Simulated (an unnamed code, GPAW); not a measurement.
# Fall of the in-plane electronic dielectric constant of hypothetical ZnH₂S₂ under a scissors shift, from one effective oscillator

Semilocal density functionals usually place the empty bands of an insulator too low. A common repair is the scissors correction, which raises all of them by the same energy Δ. Anyone who wants a refractive index then needs to know how far the electronic dielectric constant falls, preferably without repeating the whole calculation. The case here is a hypothetical ZnH₂S₂, built by substitution from layered Cd(OH)₂, with the field in the xy plane. Two values of the unshifted dielectric function below the absorption edge will serve for the estimate. The first attempt contains an error, which is found and corrected further on.

## From the sum over transitions to one oscillator

A static field F along x lowers the energy of an electron in a filled state v, in second order, by

e²F² Σ |x_cv|² / E_cv

where the sum runs over the empty states c at the same k, x_cv = ⟨c|x|v⟩ and E_cv = E_c − E_v. Setting this equal to ½αF² gives the polarizability α = 2e² Σ |x_cv|² / E_cv. Two spins double it. Summing over v and k, dividing by the volume N_kV of N_k cells and multiplying by 4π (Gaussian units) gives

ε(0) − 1 = (16πe² / N_kV) Σ |x_cv|² / E_cv

The electrons respond here independently: local fields and the attraction between electron and hole are left out.

At photon energy E, time-dependent perturbation theory replaces 1/E_cv by the mean of 1/(E_cv − E) and 1/(E_cv + E):

ε(E) − 1 = (16πe² / N_kV) Σ |x_cv|² E_cv / (E_cv² − E²)

The decisive approximation is to put all transitions at one energy E₀. The sum then collapses to

ε(E) − 1 = (ε(0) − 1) E₀² / (E₀² − E²)

With q = (ε(0) − 1)/(ε(E_b) − 1), taken at one energy E_b below the edge, this becomes q = 1 − E_b²/E₀², and therefore

E₀ = E_b / √(1 − q)

| quantity | symbol | value | unit | origin |
| --- | --- | --- | --- | --- |
| origin of the cell | cell | relaxed with the unnamed code (semilocal DFT) | – | structure |
| k-point mesh of the calculation | k | 12×12×6 | – | setting of the run |
| Lorentzian broadening of the spectrum | η | 0.1 | eV | setting of the run |
| least direct gap on the mesh | E_g^dir | 2.648 | eV | computed [1] |
| scissors shift | Δ | 1.5 | eV | chosen condition |
| static ε₁, unshifted, without local fields | ε(0) | 5.1059 | – | computed [2] |
| photon energy below the edge | E_b | 1.314 | eV | chosen condition |
| ε₁ there, unshifted | ε(E_b) | 5.3617 | – | computed [2] |
| static ε₁, unshifted, with local fields (RPA) | ε_LF(0) | 4.598 | – | computed [2] |

[1] Computed: GPAW 26.7.0, DFT, PBE, plane-wave PAW (GPAW data sets), scalar-relativistic, bands on a dense mesh at fixed density.

[2] Computed: GPAW 26.7.0, DFT, PBE, plane-wave PAW (GPAW data sets), scalar-relativistic, linear-response TDDFT, optical limit.

The ratio of the susceptibilities is

q = (5.1059 − 1) / (5.3617 − 1) = 0.94135

and the oscillator energy is

E₀ = 1.314 eV / √(1 − 0.94135) = 5.43 eV

This is well above the least direct gap, as it should be for an average over the whole spectrum. The shift raises the energy denominator from E₀ to E₀ + Δ, so its inverse is multiplied by the factor

f = E₀ / (E₀ + Δ) = 5.43 eV / (5.43 eV + 1.500 eV) = 0.7835

## The first attempt at the shifted constant

In a periodic crystal, position matrix elements are commonly obtained from momentum matrix elements through p_cv = i m ω_cv x_cv, with ħω_cv = E_cv. In that form the static sum reads

ε(0) − 1 = (16πe²ħ² / m²N_kV) Σ |p_cv|² / E_cv³

The scissors shift leaves the orbitals alone, so the momentum elements seem to stay as they are. Three powers of the energy then change, and the susceptibility is scaled by f³:

ε_Δ(0) = 1 + (5.1059 − 1) × 0.7835³ = 2.975

## A spectrum that should not have shrunk

The absorption spectrum gives a check. From the frequency-dependent sum, for E > 0 and vanishing broadening,

ε₂(E) = (8π²e² / N_kV) Σ |x_cv|² δ(E_cv − E)

Its height depends only on the orbitals and on how densely the transitions lie in energy. A rigid shift changes neither, so ε₂ must move up by Δ with its height kept. The first attempt instead lowers the height by f², to roughly 0.6 of its old value.

The same formula sets a floor. No transition at fixed k lies below the least direct gap, here written E_g, so none can keep less than the fraction E_g/(E_g + Δ) of its share in ε(0) − 1. With all strength at the edge,

ε_min = 1 + (5.1059 − 1) × 2.648 / (2.648 + 1.500) = 1 + 10.87 / 4.148 = 3.621

The value 2.975 lies below this floor and cannot be right.

## What the shift does to the velocity

The relation between p and x comes from the commutator of x with a Hamiltonian whose potential is local. The scissors operator, Δ Σ |c⟩⟨c|, is non-local and does not commute with x. It adds Δ x_cv to the matrix element of the commutator, so the velocity element becomes

v_cv = i (E_cv + Δ) x_cv / ħ

Fixed orbitals therefore mean fixed position elements, while the velocity elements grow by (E_cv + Δ)/E_cv. Their square restores the two powers wrongly removed. Each share of ε(0) − 1 is scaled by E_cv/(E_cv + Δ), which for one oscillator is f:

ε_Δ(0) = 1 + (5.1059 − 1) × 0.7835 = 4.217

This lies above the floor. The fall is 5.1059 − 4.217 = 0.889.

Local fields, the microscopic fields set up by the uneven polarization within the cell, belong in a constant meant for optics. Applying the same factor to the value that includes them is a further approximation:

ε_Δ,LF(0) = 1 + (4.598 − 1) × 0.7835 = 3.819

The fall is now 4.598 − 3.819 = 0.779. Since the refractive index is n = √ε, it drops by

−δn/n = 100 × (1 − √(3.819 / 4.598)) % = 8.9 %

| quantity | estimate | reference | unit | estimate less reference |
| --- | --- | --- | --- | --- |
| without local fields, against the sum over states with shifted bands | 4.217 | 4.290 (a) | – | −0.073 (−1.7 %) |
| with local fields, against the RPA calculation with shifted bands | 3.819 | 3.900 (a) | – | −0.081 (−2.1 %) |

(a) Full calculation, as in [2].

## Why the estimate falls too far

The references are calculations with the same functional and the same rigid shift. They test the single oscillator and, with local fields, the borrowed factor, but not whether 1.5 eV is the right correction for this compound.

Both estimates are about 2 % low in ε. The question concerned the fall, however, and there the miss weighs more. The full calculations give falls of roughly 0.82 without and 0.70 with local fields, so the estimates are too large by about 9 % and 12 %. With local fields, the refractive index falls by about 8 % in the full calculations, against the estimated 8.9 %.

Without local fields, the sign of the miss follows from the derivation. Let u = 1/E_cv, and let ⟨ ⟩ denote the average weighted by each transition's share of ε(0) − 1. The exact factor is ⟨1/(1 + Δu)⟩. Because this function is convex, its average is at least 1/(1 + Δ⟨u⟩). The dispersion, however, supplies a mean square:

1/q = ⟨1/(1 − E_b²u²)⟩ ≥ 1/(1 − E_b²⟨u²⟩)

Hence 1/E₀ ≥ √⟨u²⟩ ≥ ⟨u⟩, and f can never exceed the exact factor. Dispersion below the edge favours the low transitions, which are also the ones most affected by the shift. Near the present values, 1 eV in E₀ moves ε_Δ(0) by about 0.13, so the miss corresponds to an oscillator placed roughly 0.6 eV too low.

With local fields, this cause accounts for about 0.06 of the miss of 0.081. The remaining 0.02 or so comes from the borrowed factor: in the full calculations, ε − 1 keeps a slightly larger fraction with local fields than without. Local fields oppose the applied field in proportion to the polarization; when the shift weakens the polarization, it weakens the opposition too, and the susceptibility falls by a smaller fraction.

For a prediction, the choice of Δ matters more than either cause. A doubt of 0.5 eV in the shift moves the result by about 0.2. The attraction between electron and hole would raise the constant again, so a scissors shift alone can correct the gap and still leave ε too low.

## A rule of thumb

A rigid upward shift Δ of the empty bands lowers ε − 1 by roughly the fraction

Δ / (E₀ + Δ)

with E₀ taken from the dispersion below the edge. For ZnH₂S₂ and 1.5 eV this is a little over a fifth of ε − 1, or about 17 % of ε itself, and it overstates the fall by about a tenth. The rule works best when most of the strength lies within a narrow range of energies, and it would be exact if all of it lay at one energy. It does not hold when the correction differs much from band to band or when bound electron-hole pairs carry much of the absorption.

Measured cost of this study's runs, whether or not they are used above (PBE, ZnH2S2, 5 atoms), all on 1 thread of Intel Xeon Platinum 8488C (Sapphire Rapids), shared host:

| program | run | k-mesh | cutoff | runs | wall time |
| --- | --- | --- | --- | --- | --- |
| unnamed code | cell relaxation | 6×6×4 | 420 eV | 1 | 40 s |

Each time is that of one step. Some steps read the files of earlier runs, which need not all be listed here.

[Starting structures of one or more of these runs were taken from the Materials Project.]
